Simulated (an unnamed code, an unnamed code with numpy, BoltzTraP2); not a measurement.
# Strain and the band edges of AlP

Wanted: volume and shear deformation potentials of AlP, with elastic constants from the same runs. The cell was relaxed beforehand at this level; its volume lies 2.1 % under that of the starting entry.

Calculated with the unnamed code; DFT LDA, scalar-relativistic, plane waves, PAW.

This is a report of a sequence of runs, with most program output left out.

**1. The structure**

Symmetry: P6_3mc, No. 186, hexagonal system. The conventional cell has a = 3.835 Å, b = 3.835 Å, c = 6.298 Å, α = 90.00°, β = 90.00°, γ = 120.00°. Nearest to Al lie 4 P at 2.35 to 2.36 Å. P has 4 Al at 2.35 to 2.36 Å nearest. Farther neighbours are not listed.

**2. Tighter thresholds**

The runs that follow take small differences, which need a base closer to rest than an ordinary relaxation gives.

File input.yaml:

```yaml
crystal:
  lattice:
    - [3.8347049651, -2.865e-07, 0.0]
    - [-1.9173522344, 3.3209520591, 0.0]
    - [0.0, 0.0, 6.2984148742]
  atoms:
    - { symbol: Al, position: [0.3333333333, 0.6666666667, 0.0001392002] }
    - { symbol: Al, position: [0.6666666667, 0.3333333333, 0.5001392002] }
    - { symbol: P, position: [0.3333333333, 0.6666666667, 0.3748607998] }
    - { symbol: P, position: [0.6666666667, 0.3333333333, 0.8748607998] }
kpoints:
  mp_grid: { grid: [9, 9, 4] }
hamiltonian:
  xc: lda
scf:
  occupations: { method: fixed }
output:
  forces: true
  stress: true
  eigenvalues: true
relax:
  adjacent_minimum: "off"
  f_tol: 0.001
  max_steps: 60
  cell: { stress_tol: 0.01 }
```

Command:

```sh
> dft run input.yaml --threads 2 --pin off --max-ram 5120MiB --backend cpu --events-out ev --progress --plain --runs-dir out
```

It took 5.1 s on 2 threads of Intel Xeon Platinum 8375C at 2.90GHz (Ice Lake), shared host; peak memory 0.41 GiB; 9.8 s of CPU time.

Little changed from the start: no atom moved by 0.005 Å and no cell edge by 0.1 %.

This step gave:

| Property | Result |
| --- | --- |
| free energy | -2480.0711 eV |
| pressure | 0.001697 GPa |
| energy per atom | -620.0178 eV |
| volume per atom | 20.05 Å³ |
| VBM k | 0, 0, 0 |
| CBM k | 0, 0.4444, 0 |
| gap on the ground-state mesh | 1.827 eV |
| direct gap on the ground-state mesh | 2.337 eV |

**3. Effective masses**

The curvature is taken from levels at small steps around each extremum, in 13 directions and at two step lengths.

File input.yaml:

```yaml
crystal:
  lattice:
    - [3.8347485795, -2.865e-07, 0.0]
    - [-1.9173740416, 3.3209898302, 0.0]
    - [0.0, 0.0, 6.2986331728]
  atoms:
    - { symbol: Al, position: [0.3333333333, 0.6666666667, 0.0001397083] }
    - { symbol: Al, position: [0.6666666667, 0.3333333333, 0.5001397083] }
    - { symbol: P, position: [0.3333333333, 0.6666666667, 0.3748602917] }
    - { symbol: P, position: [0.6666666667, 0.3333333333, 0.8748602917] }
kpoints:
  mp_grid: { grid: [9, 9, 4] }
hamiltonian:
  xc: lda
scf:
  occupations: { method: gaussian, width: 0.01 }
  n_extra_bands: 10
output:
  eigenvalues: true
  eigenstates:
    kpoints:
      - [0.0, -0.5, 0.0]
      - [0.004882554, -0.502441276, 0.0]
      - [0.0, -0.495771584, 0.0]
      - [0.0, -0.5, 0.008019669]
      - [0.003452486, -0.498736302, 0.0]
      - [0.003452487, -0.504716184, 0.0]
      - [0.003452487, -0.501726243, 0.005670762]
      - [0.003452487, -0.501726243, -0.005670762]
      [... 204 more points cut here ...]
checkpoint:
  read: start.run
  write: ck
  compress: false
  write_wavefunctions: false
  write_every: 100000
```

It took 9.2 s on 2 threads; peak memory 0.42 GiB; 18 s of CPU time.

This step gave:

```
gap                             : 1.786 eV
least direct gap at the extrema : 2.337 eV
```

Principal masses from central differences at 0.008 and 0.03 1/Å; none where several bands meet, where no mass tensor could be fitted or where the gap at the point is too small for a parabola; further search points (duplicates, points on the flank of a listed extremum, points without a mass tensor) are left out. Band extrema:

```
      band  point      k1      k2  k3  valleys in the zone  degeneracy  E - E_VBM (eV)  direct gap there (eV)  m1 (m_e)  m2 (m_e)  m3 (m_e)  DOS mass of one valley (m_e)  conductivity mass (m_e)  non-parabolicity (1/eV)
conduction      M       0    -0.5   0                    3           1           1.786                  2.657     0.132      1.02      1.02                         0.516                    0.314                        -
conduction      K  0.3333  0.3333   0                    2           1           2.034                  4.556     0.276     0.468     0.468                         0.393                     0.38                        -
   valence      Γ       0       0   0                    1           2               0                  2.337         -         -         -                             -                        -                        -
```

The refined gap is 1.786 eV, 41 meV under the value on the ground-state mesh, which misses an extremum.

**4. Strained cell: uniform, +0.5 %**

Uniform scaling of the cell gives the volume potentials and the stiffness against it.

The cell differs from the one that the last finished run ended in (a 3.835 → 3.854 Å, b 3.835 → 3.854 Å, c 6.299 → 6.330 Å).

File input.yaml:

```yaml
crystal:
  lattice:
    - [3.8539223224, -2.88e-07, 0.0]
    - [-1.9269609118, 3.3375947794, 0.0]
    - [0.0, 0.0, 6.3301263387]
  atoms:
    - { symbol: Al, position: [0.3333333333, 0.6666666667, 0.0001397083] }
    - { symbol: Al, position: [0.6666666667, 0.3333333333, 0.5001397083] }
    - { symbol: P, position: [0.3333333333, 0.6666666667, 0.3748602917] }
    - { symbol: P, position: [0.6666666667, 0.3333333333, 0.8748602917] }
kpoints:
  mp_grid: { grid: [6, 6, 4] }
hamiltonian:
  xc: lda
scf:
  occupations: { method: gaussian, width: 0.01 }
  n_extra_bands: 8
output:
  forces: true
  stress: true
  eigenvalues: true
  eigenstates:
    kpoints:
      - [0.5, 0.5, 0.0]
      - [0.0, 0.5, 0.0]
      - [0.5, 0.0, 0.0]
      - [0.5, 0.5, -0.369872802]
      - [0.0, 0.5, -0.369872802]
      - [0.5, 0.0, -0.369872802]
      - [0.333333333, 0.333333333, 0.0]
      - [0.0, 0.0, 0.0]
  write_potential: true
  volumetric_format: npy
relax:
  adjacent_minimum: "off"
  f_tol: 0.002
  max_steps: 30
```

The job ended after 4 s (2 threads; peak memory 0.38 GiB; 7.6 s of CPU time).

No atom moved by 0.005 Å in the relaxation.

From the run's Fermi level; bands 1 to 8 are filled. Levels at the listed points:

```csv
k1,k2,k3,band 6 (eV),band 7 (eV),band 8 (eV),band 9 (eV),band 10 (eV),band 11 (eV)
0.5,0.5,0,-3.103,-2.986,-1.759,0.8985,2.363,2.978
0,0.5,0,-3.103,-2.986,-1.759,0.8985,2.363,2.978
0.5,0,0,-3.103,-2.986,-1.759,0.8985,2.363,2.978
0.5,0.5,-0.3699,-2.787,-2.296,-2.275,1.036,1.321,2.632
0,0.5,-0.3699,-2.787,-2.296,-2.275,1.036,1.321,2.632
0.5,0,-0.3699,-2.787,-2.296,-2.275,1.036,1.321,2.632
0.3333,0.3333,0,-3.541,-3.541,-3.378,1.174,5.141,5.141
0,0,0,-1.018,-0.8984,-0.8984,1.388,2.218,3.258
```

The pressure is -1.28 GPa.

**5. Strained cell: uniform, -0.5 %**

The same strain reversed: the difference of the two runs gives the linear term.

The cell differs from the one that the last finished run ended in (a 3.854 → 3.816 Å, b 3.854 → 3.816 Å, c 6.330 → 6.267 Å).

input.yaml: that of step 4 with these lines changed.

```diff
@@ -2,5 +2,5 @@
   lattice:
-    - [3.8539223224, -2.88e-07, 0.0]
-    - [-1.9269609118, 3.3375947794, 0.0]
-    - [0.0, 0.0, 6.3301263387]
+    - [3.8155748366, -2.851e-07, 0.0]
+    - [-1.9077871714, 3.3043848811, 0.0]
+    - [0.0, 0.0, 6.2671400069]
   atoms:
```

Wall time 1.7 s (2 threads); peak memory 0.39 GiB.

No atom moved by 0.005 Å in the relaxation.

From the run's Fermi level; bands 1 to 8 are filled. Levels at the listed points:

```
    k1      k2       k3  band 6 (eV)  band 7 (eV)  band 8 (eV)  band 9 (eV)  band 10 (eV)  band 11 (eV)
   0.5     0.5        0       -3.156       -3.054       -1.767       0.8841         2.385         3.059
     0     0.5        0       -3.156       -3.054       -1.767       0.8841         2.385         3.059
   0.5       0        0       -3.156       -3.054       -1.767       0.8841         2.385         3.059
   0.5     0.5  -0.3699        -2.83       -2.325       -2.301        1.057         1.329         2.649
     0     0.5  -0.3699        -2.83       -2.325       -2.301        1.057         1.329         2.649
   0.5       0  -0.3699        -2.83       -2.325       -2.301        1.057         1.329         2.649
0.3333  0.3333        0       -3.617       -3.617       -3.451        1.108         5.192         5.298
     0       0        0       -1.011       -0.884       -0.884          1.5         2.481         3.298
```

The pressure is 1.42 GPa.

**6. Strained cell: along x, +0.5 %**

A stretch along x gives the potentials and stresses for that axis.

The cell differs from the one that the last finished run ended in (a 3.816 → 3.854 Å, b 3.816 → 3.840 Å, c 6.267 → 6.299 Å).

input.yaml: that of step 5 with these lines changed.

```diff
@@ -2,5 +2,5 @@
   lattice:
-    - [3.8155748366, -2.851e-07, 0.0]
-    - [-1.9077871714, 3.3043848811, 0.0]
-    - [0.0, 0.0, 6.2671400069]
+    - [3.8539223224, -2.865e-07, 0.0]
+    - [-1.9269609118, 3.3209898302, 0.0]
+    - [0.0, 0.0, 6.2986331728]
   atoms:
```

It took 7.1 s on 2 threads; peak memory 0.43 GiB; 14 s of CPU time.

No atom moved by 0.005 Å in the relaxation.

From the run's Fermi level; bands 1 to 8 are filled. Levels at the listed points:

```csv
k1,k2,k3,band 6 (eV),band 7 (eV),band 8 (eV),band 9 (eV),band 10 (eV),band 11 (eV)
0.5,0.5,0,-3.095,-2.992,-1.729,0.9194,2.414,3.05
0,0.5,0,-3.144,-2.974,-1.773,0.8653,2.363,3.002
0.5,0,0,-3.095,-2.992,-1.729,0.9194,2.414,3.05
0.5,0.5,-0.3699,-2.774,-2.277,-2.254,1.076,1.353,2.668
0,0.5,-0.3699,-2.823,-2.3,-2.272,1.058,1.305,2.646
0.5,0,-0.3699,-2.774,-2.277,-2.254,1.076,1.353,2.668
0.3333,0.3333,0,-3.548,-3.545,-3.376,1.179,5.161,5.228
0,0,0,-0.9821,-0.8952,-0.8653,1.418,2.335,3.255
```

**7. Strained cell: along x, -0.5 %**

The cell differs from the one that the last finished run ended in (a 3.854 → 3.816 Å, b 3.840 → 3.830 Å, γ 120.1 → 119.9°).

input.yaml: that of step 6 with these lines changed.

```diff
@@ -2,4 +2,4 @@
   lattice:
-    - [3.8539223224, -2.865e-07, 0.0]
-    - [-1.9269609118, 3.3209898302, 0.0]
+    - [3.8155748366, -2.865e-07, 0.0]
+    - [-1.9077871714, 3.3209898302, 0.0]
     - [0.0, 0.0, 6.2986331728]
```

Wall time 6.5 s (2 threads); peak memory 0.42 GiB; 13 s of CPU time.

No atom moved by 0.005 Å in the relaxation.

From the run's Fermi level; bands 1 to 8 are filled. Levels at the listed points:

| k1 | k2 | k3 | band 6 (eV) | band 7 (eV) | band 8 (eV) | band 9 (eV) | band 10 (eV) | band 11 (eV) |
| --- | --- | --- | --- | --- | --- | --- | --- | --- |
| 0.5 | 0.5 | 0 | -3.153 | -3.036 | -1.786 | 0.8749 | 2.346 | 2.998 |
| 0 | 0.5 | 0 | -3.102 | -3.055 | -1.74 | 0.93 | 2.395 | 3.048 |
| 0.5 | 0 | 0 | -3.153 | -3.036 | -1.786 | 0.8749 | 2.346 | 2.998 |
| 0.5 | 0.5 | -0.3699 | -2.832 | -2.332 | -2.311 | 1.028 | 1.309 | 2.624 |
| 0 | 0.5 | -0.3699 | -2.782 | -2.338 | -2.263 | 1.046 | 1.359 | 2.648 |
| 0.5 | 0 | -0.3699 | -2.832 | -2.332 | -2.311 | 1.028 | 1.309 | 2.624 |
| 0.3333 | 0.3333 | 0 | -3.602 | -3.599 | -3.441 | 1.115 | 5.172 | 5.222 |
| 0 | 0 | 0 | -1.037 | -0.9066 | -0.8749 | 1.479 | 2.371 | 3.265 |

**8. Strained cell: along z, +0.5 %**

A stretch along z gives the potentials and stresses for that axis.

The cell differs from the one that the last finished run ended in (a 3.816 → 3.835 Å, c 6.299 → 6.330 Å; other edges change by under 0.2 %).

input.yaml: that of step 7 with these lines changed.

```diff
@@ -2,5 +2,5 @@
   lattice:
-    - [3.8155748366, -2.865e-07, 0.0]
-    - [-1.9077871714, 3.3209898302, 0.0]
-    - [0.0, 0.0, 6.2986331728]
+    - [3.8347485795, -2.865e-07, 0.0]
+    - [-1.9173740416, 3.3209898302, 0.0]
+    - [0.0, 0.0, 6.3301263387]
   atoms:
```

Wall time 4 s (2 threads); peak memory 0.4 GiB; 7.5 s of CPU time.

From the run's Fermi level; bands 1 to 8 are filled. Levels at the listed points:

| k1 | k2 | k3 | band 6 (eV) | band 7 (eV) | band 8 (eV) | band 9 (eV) | band 10 (eV) | band 11 (eV) |
| --- | --- | --- | --- | --- | --- | --- | --- | --- |
| 0.5 | 0.5 | 0 | -3.118 | -3.032 | -1.777 | 0.8998 | 2.338 | 2.969 |
| 0 | 0.5 | 0 | -3.118 | -3.032 | -1.777 | 0.8998 | 2.338 | 2.969 |
| 0.5 | 0 | 0 | -3.118 | -3.032 | -1.777 | 0.8998 | 2.338 | 2.969 |
| 0.5 | 0.5 | -0.3699 | -2.802 | -2.345 | -2.291 | 1.01 | 1.319 | 2.613 |
| 0 | 0.5 | -0.3699 | -2.802 | -2.345 | -2.291 | 1.01 | 1.319 | 2.613 |
| 0.5 | 0 | -0.3699 | -2.802 | -2.345 | -2.291 | 1.01 | 1.319 | 2.613 |
| 0.3333 | 0.3333 | 0 | -3.585 | -3.585 | -3.433 | 1.119 | 5.141 | 5.141 |
| 0 | 0 | 0 | -1.063 | -0.8998 | -0.8998 | 1.458 | 2.262 | 3.277 |

**9. Strained cell: along z, -0.5 %**

The cell differs from the one that the last finished run ended in (c 6.330 → 6.267 Å).

input.yaml: that of step 8 with these lines changed.

```diff
@@ -4,3 +4,3 @@
     - [-1.9173740416, 3.3209898302, 0.0]
-    - [0.0, 0.0, 6.3301263387]
+    - [0.0, 0.0, 6.2671400069]
   atoms:
```

Wall time 3.9 s (2 threads); peak memory 0.4 GiB.

From the run's Fermi level; bands 1 to 8 are filled. Levels at the listed points:

```
    k1      k2       k3  band 6 (eV)  band 7 (eV)  band 8 (eV)  band 9 (eV)  band 10 (eV)  band 11 (eV)
   0.5     0.5        0       -3.141       -3.007       -1.749        0.883         2.412         3.068
     0     0.5        0       -3.141       -3.007       -1.749        0.883         2.412         3.068
   0.5       0        0       -3.141       -3.007       -1.749        0.883         2.412         3.068
   0.5     0.5  -0.3699       -2.815       -2.285       -2.276        1.084         1.332         2.669
     0     0.5  -0.3699       -2.815       -2.285       -2.276        1.084         1.332         2.669
   0.5       0  -0.3699       -2.815       -2.285       -2.276        1.084         1.332         2.669
0.3333  0.3333        0       -3.572       -3.572       -3.395        1.164         5.171         5.302
     0       0        0      -0.9654      -0.8829      -0.8829        1.429         2.434         3.279
```

**10. Deformation potentials**

Levels of different cells share no zero. Differences between bands need none; single edges are taken against the potential at the nuclei.

This step: DFT LDA, scalar-relativistic, plane waves, PAW (unnamed code with numpy post-processing).

This step gave:

* conduction volume potential: 2.005 eV, from the electrostatic potential at the nuclei
* valence volume potential: 1.044 eV, from the electrostatic potential at the nuclei
* longitudinal constants: 157.8, 157.8, 178.1 GPa, along x, y and z of the run's Cartesian frame, ions relaxed
* modulus for uniform scaling (Voigt): 90.2 GPa
* bulk modulus: 90.2 GPa
* volume deformation potential of the gap: 0.96 eV, dE_gap/dlnV
* pressure coefficient of the gap: -10.4 meV/GPa

Central differences at +-0.005; hydro per unit volume strain; mean over a degenerate set; potential at the nuclei: smooth potential under a Gaussian of 0.2 Å, mean over atoms; neither reference gives absolute potentials. Deformation, by row:

```
strain        band          point  kx (Å⁻¹)  ky (Å⁻¹)  kz (Å⁻¹)  dE/d(strain), from the electrostatic potential at the nuclei (eV)  the same from the deepest semicore band (eV)  lowest branch less the mean (eV)  highest branch less the mean (eV)
 hydro  conduction              M    -0.819     0.473         0                                                              2.005                                             -                                 -                                  -
 hydro  conduction  (0,-0.5,0.37)    -0.819     0.473    -0.369                                                              0.814                                             -                                 -                                  -
 hydro  conduction              K    -1.092         0         0                                                               3.71                                             -                                 -                                  -
 hydro     valence              Γ         0         0         0                                                              1.044                                             -                                 0                                  0
    xx  conduction              M    -0.819     0.473         0                                                              3.179                                             -                                 -                                  -
    xx  conduction              M         0    -0.946         0                                                             -7.736                                             -                                 -                                  -
    xx  conduction  (0,-0.5,0.37)    -0.819     0.473    -0.369                                                               3.53                                             -                                 -                                  -
    xx  conduction  (0,-0.5,0.37)         0    -0.946    -0.369                                                             -0.087                                             -                                 -                                  -
    xx  conduction              K    -1.092         0         0                                                              5.211                                             -                                 -                                  -
    xx     valence              Γ         0         0         0                                                             -0.224                                             -                            -3.078                              3.078
    zz  conduction              M    -0.819     0.473         0                                                              6.914                                             -                                 -                                  -
    zz  conduction  (0,-0.5,0.37)    -0.819     0.473    -0.369                                                             -2.196                                             -                                 -                                  -
    zz  conduction              K    -1.092         0         0                                                              0.745                                             -                                 -                                  -
    zz     valence              Γ         0         0         0                                                              3.551                                             -                                 0                                  0
```

One per cent more volume, by uniform scaling, moves the gap of 1.79 eV by +10 meV.

**11. Outcome**

```
conduction volume potential             : 2.005 eV, from the electrostatic potential at the nuclei
valence volume potential                : 1.044 eV, from the electrostatic potential at the nuclei
longitudinal constants                  : 157.8, 157.8, 178.1 GPa, along x, y and z of the run's Cartesian frame, ions relaxed
modulus for uniform scaling (Voigt)     : 90.2 GPa
bulk modulus                            : 90.2 GPa
volume deformation potential of the gap : 0.96 eV, dE_gap/dlnV
pressure coefficient of the gap         : -10.4 meV/GPa
```

In words: The gap changes by 0.96 eV per unit of uniform volume strain, and by -10 meV per GPa of hydrostatic pressure. Uniform shrinking of the cell narrows the gap. Differences between bands need no reference. Shifts of a single edge depend on the reference, and the one used here is not absolute.

[Launcher and loader lines and one remark on files are left out of these logs.]

[Logs are printed without paths, hosts, clocks, repeated set-up lines and the standing remarks that a program may print on its own settings, such as how far it seeks lower states.]

[Hosts, paths, dates, database ids (printed as entryN), source tags and the programs' standing remarks are cut or masked in the printed files.]
